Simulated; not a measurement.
## Angle-resolved view of monolayer SrIF

Wanted: the bands by layer, the work function or ionisation potential, and valence spectra of monolayer SrIF.

Main program and level: unnamed code; DFT, PBEsol, plane-wave PAW, default files, scalar-relativistic, in the first sound run; inputs show where later runs differ.

This is a report of a sequence of runs, with most program output left out.

## 1. Starting point

The structure is tetragonal, space group P4/nmm (No. 129). Conventional cell: a = 4.276 Å, b = 4.276 Å, c = 8.979 Å, α = 90.00°, β = 90.00°, γ = 90.00°. I has 5 Sr at 3.42 to 4.26 Å nearest. Nearest to Sr lie 4 F at 2.52 Å and 5 I at 3.42 to 4.26 Å and 8 Sr at 4.02 to 4.28 Å. Nearest to F lie 4 Sr at 2.52 Å. Farther neighbours and most contacts between anions are not listed.

Coordinates:

```cif
data_structure
_symmetry_space_group_name_H-M 'P 1'
_symmetry_Int_Tables_number 1
_cell_length_a 4.2761
_cell_length_b 4.2761
_cell_length_c 8.9788
_cell_angle_alpha 90.000
_cell_angle_beta 90.000
_cell_angle_gamma 90.000
_cell_volume 164.18
loop_
_atom_site_label
_atom_site_type_symbol
_atom_site_fract_x
_atom_site_fract_y
_atom_site_fract_z
_atom_site_occupancy
I1 I 0.00000 0.50000 0.32664 1
I2 I 0.50000 0.00000 0.67336 1
Sr3 Sr 0.00000 0.50000 0.85218 1
Sr4 Sr 0.50000 0.00000 0.14782 1
F5 F 0.00000 0.00000 0.00000 1
F6 F 0.50000 0.50000 0.00000 1
```

## 2. The crystal that the slab is cut from

The crystal itself, as given and without relaxation, is the reference for what the surface changes.

Input file input.yaml:

```yaml
crystal:
  lattice:
    - [4.27610854, 0.0, 0.0]
    - [0.0, 4.27610854, 0.0]
    - [0.0, 0.0, 8.97879985]
  atoms:
    - { symbol: I, position: [0.0, 0.5, 0.32664471] }
    - { symbol: I, position: [0.5, 0.0, 0.67335529] }
    - { symbol: Sr, position: [0.0, 0.5, 0.85217662] }
    - { symbol: Sr, position: [0.5, 0.0, 0.14782338] }
    - { symbol: F, position: [0.0, 0.0, 0.0] }
    - { symbol: F, position: [0.5, 0.5, 0.0] }
kpoints:
  mp_grid: { grid: [6, 6, 4] }
scf:
  occupations: { method: fermi_dirac, width: 0.02 }
  n_extra_bands: 4
hamiltonian:
  xc: pbesol
  pseudopotentials: { kind: paw }
output:
  forces: true
  stress: true
```

Run with:

```bash
dft run input.yaml --threads 2 --pin off --max-ram 6144MiB --backend cpu --events-out ev --progress --plain --runs-dir out
```

The job ended after 5.5 s (2 threads of Arm Neoverse V1, shared host; peak memory 0.48 GiB).

This step gave:

```yaml
free_energy: -23461.5021 eV
fermi_energy: 7.496 eV
gap_by_band_count: 4.201 eV
symmetry_operations: 16
pressure: -1.413 GPa
```

Forces of up to 0.10 eV/Å remain, so this geometry is not at rest at this level.

## 3. Relaxation

System of this step: SrIF. The cell holds 6 atoms: 2 I, 2 Sr and 2 F. Cell: a = 4.276 Å, b = 4.276 Å, c = 20.866 Å, α = 90.0°, β = 90.0°, γ = 90.0°. It derives from SrIF. How the cell was made: sheets cut from a layered crystal; 1 sheet. Regions: L1, 1 atom (1 I); L2, 1 atom (1 Sr); L3, 2 atoms (2 F); in, 1 atom (1 Sr); rest, 1 atom (1 I). Vacuum lies along c.

The cut or typed positions aren't at rest, and spectra shift with geometry, so the relaxation comes first. A dispersion term is on.

Input file input.yaml:

```yaml
crystal:
  lattice:
    - [4.27610854, 0.0, 0.0]
    - [0.0, 4.27610854, 0.0]
    - [0.0, 0.0, 20.8657549463]
  atoms:
    - { symbol: I, position: [0.0, 0.5, 0.640559375] }
    - { symbol: Sr, position: [0.5, 0.0, 0.563610281] }
    - { symbol: F, position: [0.0, 0.0, 0.5] }
    - { symbol: F, position: [0.5, 0.5, 0.5] }
    - { symbol: Sr, position: [0.0, 0.5, 0.436389719] }
    - { symbol: I, position: [0.5, 0.0, 0.359440625] }
kpoints:
  mp_grid: { grid: [6, 6, 1] }
scf:
  occupations: { method: fermi_dirac, width: 0.02 }
  n_extra_bands: 8
hamiltonian:
  xc: pbesol
  pseudopotentials: { kind: paw }
  dispersion: d3bj
output:
  forces: true
  write_potential: true
  volumetric_format: []
relax:
  f_tol: 0.03
  max_steps: 45
  cell: { fix: [c, alpha, beta] }
```

Run time: 36 s. Hardware: 2 threads; peak memory 0.64 GiB.

The steps of the relaxation:

```csv
step,energy less that of the first step (eV),largest force component (eV/Å),pressure (GPa),volume (Å³)
1,0.0000,0.1955,-1.01,381.53
2,-0.0884,0.2256,0.07,362.84
3,-0.1005,0.0983,0.07,357.68
4,-0.1035,0.0163,-0.02,356.78
5*,-0.0961,0.0162,-0.06,356.78
6,-0.0968,0.0009,0.00,355.64
7*,-0.0963,0.0009,0.00,355.64
```

Relaxation steps marked * repeat the geometry before them on a plane-wave basis chosen anew for their cell, so energy and pressure can jump there.

Forces are held to the 16 operations that the run works with; a distortion that breaks them can't arise in this run.

```csv
cell as run,before,after,change
a (Å),4.276,4.128,-3.5 %
b (Å),4.276,4.128,-3.5 %
```

The atoms that moved most (Å, along periodic axes as changes of fractional coordinates times the final cell, across vacuum about the mean position):

```csv
atom,dx,dy,dz,length
I1,0.000,0.000,0.059,0.059
I6,0.000,0.000,-0.059,0.059
Sr2,0.000,0.000,0.021,0.021
Sr5,0.000,0.000,-0.021,0.021
```

Final coordinates:

```cif
data_structure
_symmetry_space_group_name_H-M 'P 1'
_symmetry_Int_Tables_number 1
_cell_length_a 4.1284
_cell_length_b 4.1284
_cell_length_c 20.8658
_cell_angle_alpha 90.000
_cell_angle_beta 90.000
_cell_angle_gamma 90.000
_cell_volume 355.64
loop_
_atom_site_label
_atom_site_type_symbol
_atom_site_fract_x
_atom_site_fract_y
_atom_site_fract_z
_atom_site_occupancy
I1 I 0.00000 0.50000 0.64341 1
Sr2 Sr 0.50000 0.00000 0.56460 1
F3 F 0.00000 0.00000 0.50000 1
F4 F 0.50000 0.50000 0.50000 1
Sr5 Sr 0.00000 0.50000 0.43540 1
I6 I 0.50000 0.00000 0.35659 1
```

This step gave:

* free energy: -23462.5202 eV
* Fermi energy: 1.097 eV
* pressure: 8.20e-4 GPa
* gap on the k-mesh: 4.481 eV
* ionisation potential, upper face: 6.710 eV
* upper vacuum level less the lowest empty level (Kohn–Sham affinity): 2.229 eV
* ionisation potential, lower face: 6.710 eV

The relaxation ends with a largest force component of 8.8e-4 eV/Å.

## 4. Bands by layer

The main run: bands along the zone's path, the projected DOS and the planar potential.

Input file input.yaml:

```yaml
crystal:
  lattice:
    - [4.1284458058, 0.0, 0.0]
    - [0.0, 4.1284458058, 0.0]
    - [0.0, 0.0, 20.8657549463]
  atoms:
    - { symbol: I, position: [0.0, 0.5, 0.6434056259] }
    - { symbol: Sr, position: [0.5, 0.0, 0.5646012442] }
    - { symbol: F, position: [0.0, 0.0, 0.5] }
    - { symbol: F, position: [0.5, 0.5, 0.5] }
    - { symbol: Sr, position: [0.0, 0.5, 0.4353987558] }
    - { symbol: I, position: [0.5, 0.0, 0.3565943741] }
kpoints:
  mp_grid: { grid: [6, 6, 1] }
scf:
  occupations: { method: fermi_dirac, width: 0.02 }
  n_extra_bands: 10
hamiltonian:
  xc: pbesol
  pseudopotentials: { kind: paw }
output:
  forces: true
  write_potential: true
  volumetric_format: []
  efg: { contact_densities: true }
  dos:
    projected: true
    de: 0.05
    e_range: [-30, 12]
    method: { smearing: { sigma: 0.12, scheme: gaussian } }
  eigenstates:
    kpoints:
      - [0.5, 0.5, 0.0]
      - [0.475, 0.475, 0.0]
      - [0.45, 0.45, 0.0]
      - [0.425, 0.425, 0.0]
      - [0.4, 0.4, 0.0]
      - [0.375, 0.375, 0.0]
      # [... 40 more points ...]
      - [0.5, 0.42857143, 0.0]
      - [0.5, 0.46428571, 0.0]
    e_range: [-8.0, 6.0]
    unfold:
      supercell_matrix: [[1, 0, 0], [0, 1, 0], [0, 0, 1]]
      layers:
        axis: 3
        edges: [0.164893, 0.444776, 0.444876, 0.555124, 0.555224, 0.835107]
```

Elapsed: 30 s, on 2 threads; peak memory 0.81 GiB; 58 s of CPU time.

Numbers from this step:

```yaml
free_energy: -23461.4616 eV
zero_of_energy: valence-band maximum
share_of_occupied_states_in_no_projected_shell: 0.0109 of the occupied states in the window
```

A(k,E), total over k along the path and E. Zero: valence-band maximum.

Values in eV⁻¹, 12 rows by 16 columns, each cell a mean:
```
2.7 2.3 2.7 4.1 4.8 3.5 2.8 3.0 4.7 5.1 4.0 4.0 4.5 3.9 3.1 2.7
1.6 1.7 1.8 2.1 3.1 3.4 2.7 3.0 3.1 2.6 3.2 3.4 2.5 1.9 1.7 1.6
0.3 0.3 0.2 0.2 0.2 1.0 1.9 1.6 0.7 0.2 0.2 0.2 0.2 0.2 0.3 0.3
0.1 0.1 0.1 0.1 0.1 0.1 0.1 0.1 0.1 0.1 0.1 0.1 0.1 0.1 0.1 0.1
0.0 0.0 0.0 0.0 0.0 0.1 0.1 0.1 0.1 0.1 0.1 0.1 0.0 0.0 0.0 0.0
0.1 0.1 0.1 0.1 0.1 0.1 0.1 0.1 0.1 0.1 0.1 0.1 0.1 0.1 0.1 0.1
0.2 0.2 0.2 0.2 0.4 1.8 3.1 2.5 1.8 1.8 1.8 1.7 0.8 0.2 0.2 0.2
1.9 2.0 3.2 4.9 4.9 3.4 2.1 2.7 3.5 2.4 2.0 2.0 2.9 3.4 2.3 1.9
3.4 3.3 2.2 0.5 0.3 0.3 0.4 0.3 0.3 1.5 1.8 1.8 1.8 1.9 3.0 3.4
0.6 0.5 0.5 0.4 0.4 0.4 0.4 0.4 0.3 0.2 0.2 0.3 0.3 0.4 0.5 0.6
3.3 3.4 3.7 4.0 3.6 3.0 2.8 2.9 3.4 4.2 4.7 4.8 4.3 3.7 3.4 3.3
1.7 1.7 1.5 1.2 1.6 2.1 2.4 2.3 1.8 1.2 0.7 0.6 1.1 1.6 1.7 1.7
```
Columns: k along the path (Å⁻¹) from 0 to 2.60; rows upwards: E (eV) from -5.44 to 6.98.

A(k,E), top over k along the path and E. Zero: valence-band maximum.

Values in eV⁻¹, 12 rows by 16 columns, each cell a mean:
```
0.86 0.76 0.93 1.49 1.73 1.13 0.83 0.93 1.59 1.78 1.35 1.37 1.59 1.36 1.07 0.86
0.71 0.70 0.71 0.78 1.15 1.36 1.10 1.19 1.18 1.00 1.25 1.29 0.96 0.74 0.72 0.71
0.14 0.12 0.09 0.06 0.07 0.41 0.80 0.65 0.28 0.10 0.08 0.08 0.07 0.07 0.11 0.14
0.02 0.02 0.02 0.02 0.02 0.03 0.04 0.04 0.03 0.02 0.02 0.02 0.02 0.02 0.02 0.02
0.02 0.02 0.02 0.02 0.02 0.02 0.03 0.02 0.02 0.02 0.02 0.02 0.02 0.02 0.02 0.02
0.02 0.02 0.02 0.02 0.03 0.04 0.05 0.05 0.04 0.04 0.04 0.04 0.03 0.02 0.02 0.02
0.09 0.09 0.09 0.10 0.18 0.90 1.52 1.23 0.86 0.85 0.86 0.85 0.39 0.11 0.10 0.09
0.87 0.93 1.50 2.32 2.36 1.62 0.94 1.26 1.65 1.10 0.92 0.93 1.39 1.59 1.07 0.87
1.63 1.59 1.05 0.23 0.11 0.12 0.16 0.14 0.14 0.68 0.83 0.81 0.84 0.89 1.44 1.64
0.07 0.06 0.04 0.03 0.03 0.03 0.03 0.03 0.03 0.04 0.05 0.06 0.06 0.06 0.06 0.07
0.09 0.10 0.12 0.13 0.12 0.09 0.08 0.09 0.11 0.14 0.17 0.18 0.16 0.12 0.10 0.09
0.06 0.06 0.05 0.05 0.06 0.09 0.11 0.10 0.08 0.05 0.03 0.03 0.04 0.06 0.06 0.06
```
Columns: k along the path (Å⁻¹) from 0 to 2.60; rows upwards: E (eV) from -5.44 to 6.98.

A(k,E), middle over k along the path and E. Zero: valence-band maximum.

Ten even steps from '_' (0.0 eV⁻¹) to '@' (7.0 eV⁻¹), each cell a mean:
```
::....______..........______..........::----::............::
______..............__________....::::________......________
______________......__________....____........______________
____________________________________________________________
____________________________________________________________
____________________________________________________________
____________________________________________________________
____________________________________________________________
____________________________________________________________
____________________________________________________________
____________________________________________________________
____________________________________________________________
____________________________________________________________
____________________________________________________________
____________________________________________________________
____________________________________________________________
____________________________________________________________
____________________________________________________________
++++====--::::::::----------------::..______....----====++++
----====++**##**++--::::::::::----++##@@@@@@@@##++====------
----------------==++++********++++==--::::::::--======------
____________________________________________________________
```
Columns: k along the path (Å⁻¹) from 0 to 2.60; rows upwards: E (eV) from -5.44 to 6.98.

Peaks of A(k,E) at the labelled points: for each region the eleven nearest the zero at most, each over 6 % of that point's highest, and the highest may be left out; weight and spread sum the levels within three half widths or 0.3 eV, so near peaks share levels. Peaks of the spectral function, the first 40 of 71 rows:

```csv
point,weight on,E (eV),A (1/eV),weight near the peak,rms spread of levels (eV)
M,total,-4.78,6.47,2,0
M,total,-3.84,7.022,2,0
M,total,-3.54,7.019,2,0
M,total,-1.7,12.76,4,0.006
M,total,-0.58,6.478,2,0
M,total,5.1,6.435,2,0
M,total,6.6,6.875,2,0
M,total,7.06,8.283,4,0.092
M,top,-1.7,6.197,1.949,0.006
M,top,-0.58,3.007,0.93,0
M,top,5.1,2.86,0.892,0
M,top,6.6,2.124,0.611,0
M,top,7.06,2.736,1.433,0.091
M,middle,-4.78,6.068,1.881,0
M,middle,-3.84,6.522,1.856,0
M,middle,-3.54,6.862,1.979,0
M,middle,-0.58,0.463,0.139,0
M,middle,5.1,0.713,0.216,0
M,middle,6.6,2.616,0.774,0
M,middle,7.04,2.804,1.13,0.087
Γ,total,-4.58,9.457,4,0.125
Γ,total,-4.32,4.401,3,0.127
Γ,total,-3.54,6.507,2,0
Γ,total,-1.26,3.456,1,0
Γ,total,-0.82,3.577,1,0
Γ,total,-0.06,12.51,4,0.015
Γ,total,4.48,3.931,2,0.113
Γ,total,4.7,4.171,2,0.113
Γ,total,5.02,4.015,2,0.152
Γ,total,5.32,3.88,1,0
Γ,total,5.76,3.785,1,0
Γ,top,-4.6,0.411,0.168,0.125
Γ,top,-1.26,1.612,0.471,0
Γ,top,-0.82,1.588,0.442,0
Γ,top,-0.06,6.131,1.964,0.015
Γ,top,4.48,1.671,0.826,0.113
Γ,top,4.7,1.67,0.826,0.113
Γ,top,5.02,1.675,0.854,0.152
Γ,top,5.32,1.654,0.434,0
Γ,top,5.76,1.401,0.369,0
```

The DOS has structure finer than the step of the table below, so its rows give means over 1 eV, whole bins alone (the curve runs from -24.5 to 6.64 eV). Peaks (eV: height): total -22.6: 12.7, -15.3: 32.2, -4.3: 13.1, -0.7: 18.3; F 2p -4.3: 12.2, -3.6: 7.68; I 5p -1.5: 7.04, -0.7: 17.2, -0.1: 5.23; I 5s -10.7: 10.9; Sr 5s -22.6: 0.565, -10.9: 0.432, 5.1: 1.28, 6.1: 1.43.

* holds the states left over by the projection beside any projected weight of its own. DOS against E, zero at the valence-band maximum; means over each step; 7 of 9 lines; values in states/eV/cell:

```csv
E (eV),total,F 2p,I 5p,I 5s,Sr 5s,Sr 4d*,Sr 5p
-23,2.26,6.3e-4,0.00141,6.8e-4,0.109,0,0
-22,1.74,9.2e-4,8.1e-4,2.1e-4,0.0329,0,0
-21,0,0,0,0,0,0,0
-20,0,0,0,0,0,0,0
-19,0,0,0,0,0,0,0
-18,0,0,0,0,0,0,0
-17,0,0,0,0,0,0,0
-16,0.609,0.0137,0.00337,0.00401,0.00181,0,0
-15,11.4,0.148,0.0497,0.0417,0.0170,0,0
-14,0,0,0,0,0,0,0
-13,0,0,0,0,0,0,0
-12,0,0,0,0,0,0,0
-11,3.81,0.00330,0.00670,3.59,0.141,0.00516,0.0558
-10,0.193,1.5e-4,4.6e-4,0.189,0.00142,3.4e-4,0.00183
-9,0,0,0,0,0,0,0
-8,0,0,0,0,0,0,0
-7,0,0,0,0,0,0,0
-6,0,0,0,0,0,0,0
-5,2.38,2.16,0.0446,0.00610,0.0718,0.0521,0.0451
-4,9.01,8.47,0.119,0.0121,0.115,0.179,0.105
-3,0.612,0.597,0.00265,1.3e-4,0.00123,0.00769,0.00386
-2,2.42,0.0717,2.16,0.00516,0.124,0.0376,0.0224
-1,7.18,0.154,6.68,0.0230,0.134,0.139,0.0321
0,2.40,0.0261,2.30,0.00385,0.0110,0.0571,0.00788
1,0,0,0,0,0,0,0
2,0,0,0,0,0,0,0
3,0,0,0,0,0,0,0
4,0.0334,0,1.0e-4,1.2e-4,8.6e-4,0.0322,2.1e-6
5,3.62,0.0312,0.0358,0.0254,0.494,3.01,0.00251
6,6.23,0.0477,0.154,0.0401,0.759,5.18,0.00529
```

Sums over each group's atoms; a table of it gives point samples, which can step over narrow peaks. The DOS of the group by E, zero at the valence-band maximum; 7 of 12 lines; values in states/eV:

```csv
E (eV),layer 3: F 2p,layer 1: I 5p,other layers: I 5p,layer 1: I 5s,other layers: I 5s,layer 2: Sr 5s,inner group: Sr 5s
-24,0,0,0,0,0,0,0
-23,0,1.6e-5,1.6e-5,1.4e-5,1.4e-5,0.00179,0.00179
-22,0,0,0,0,0,1.7e-6,1.7e-6
-21,0,0,0,0,0,0,0
-20,0,0,0,0,0,0,0
-19,0,0,0,0,0,0,0
-18,0,0,0,0,0,0,0
-17,0,0,0,0,0,0,0
-16,0,0,0,0,0,0,0
-15,0.0391,0.0218,0.0218,0.0109,0.0109,0.00576,0.00576
-14,0,0,0,0,0,0,0
-13,0,0,0,0,0,0,0
-12,0,0,0,0,0,0,0
-11,0.00318,0.00131,0.00131,1.10,1.10,0.0955,0.0955
-10,0,0,0,0,0,0,0
-9,0,0,0,0,0,0,0
-8,0,0,0,0,0,0,0
-7,0,0,0,0,0,0,0
-6,0,0,0,0,0,0,0
-5,0.217,0.00250,0.00250,2.0e-4,2.0e-4,0.00517,0.00517
-4,8.17,0.0560,0.0560,0.00324,0.00324,0.0544,0.0544
-3,1.2e-5,0,0,0,0,0,0
-2,0.0729,0.598,0.598,1.0e-4,1.0e-4,0.0506,0.0506
-1,0.0503,0.999,0.999,0.00775,0.00775,0.0542,0.0542
0,0.0231,2.22,2.22,0,0,0,0
1,0,0,0,0,0,0,0
2,0,0,0,0,0,0,0
3,0,0,0,0,0,0,0
4,0,0,0,0,0,0,0
5,0.0223,0.00818,0.00818,0.0112,0.0112,0.248,0.248
6,0.0415,0.0670,0.0670,0.0249,0.0249,0.446,0.446
```

This run's widths, added to any smearing of the DOS itself: Gaussian 0.15 eV, Lorentzian 0.05 eV plus 0.08 an eV of depth. Table of intensity by binding energy, zero at the valence-band maximum; values in % of the maximum within 13 eV:

```csv
binding energy (eV),21.2 eV,150 eV,1253.6 eV,1486.7 eV,5414.7 eV
-1,0.600,0.478,0.773,0.754,0.683
0,29.2,4.20,29.2,29.2,29.1
1,24.1,4.91,24.6,24.5,24.4
2,12.9,4.48,12.9,12.8,12.7
3,3.56,9.99,1.95,1.71,1.10
4,27.7,89.6,9.53,7.39,2.44
5,7.02,22.4,3.08,2.53,1.25
6,0.968,3.13,1.20,1.10,0.862
7,0.399,1.45,1.29,1.23,1.11
8,0.223,1.07,1.77,1.72,1.73
9,0.144,1.25,3.12,3.07,3.54
10,-,3.26,10.1,10.1,13.7
11,-,7.23,23.2,23.3,32.8
12,-,2.02,7.50,7.33,7.50
13,-,1.99,9.30,8.92,6.48
14,-,4.27,23.4,22.3,14.2
15,-,15.4,90.0,85.8,53.3
16,-,8.16,46.6,44.3,27.6
17,-,2.79,13.4,12.8,7.95
18,-,1.86,6.50,6.14,3.79
19,-,1.97,4.61,4.29,2.55
20,-,2.97,4.78,4.37,2.44
21,-,6.23,7.84,7.05,3.65
22,-,16.7,18.9,16.9,8.39
23,-,16.9,19.1,17.0,8.41
24,-,6.22,7.25,6.47,3.26
```

(Part 1 of 3 ends here.)

[Logs are printed without paths, hosts, clocks, repeated set-up lines and the standing remarks that a program may print on its own settings, such as how far it seeks lower states.]

[Hosts, paths, dates, database ids (printed as entryN), source tags and the programs' standing remarks are cut or masked in the printed files.]

[Maps of the electrostatic potential energy from the program leave out the sawtooth potential of an applied field or a dipole correction, so their vacuum need not be flat; work functions include it.]
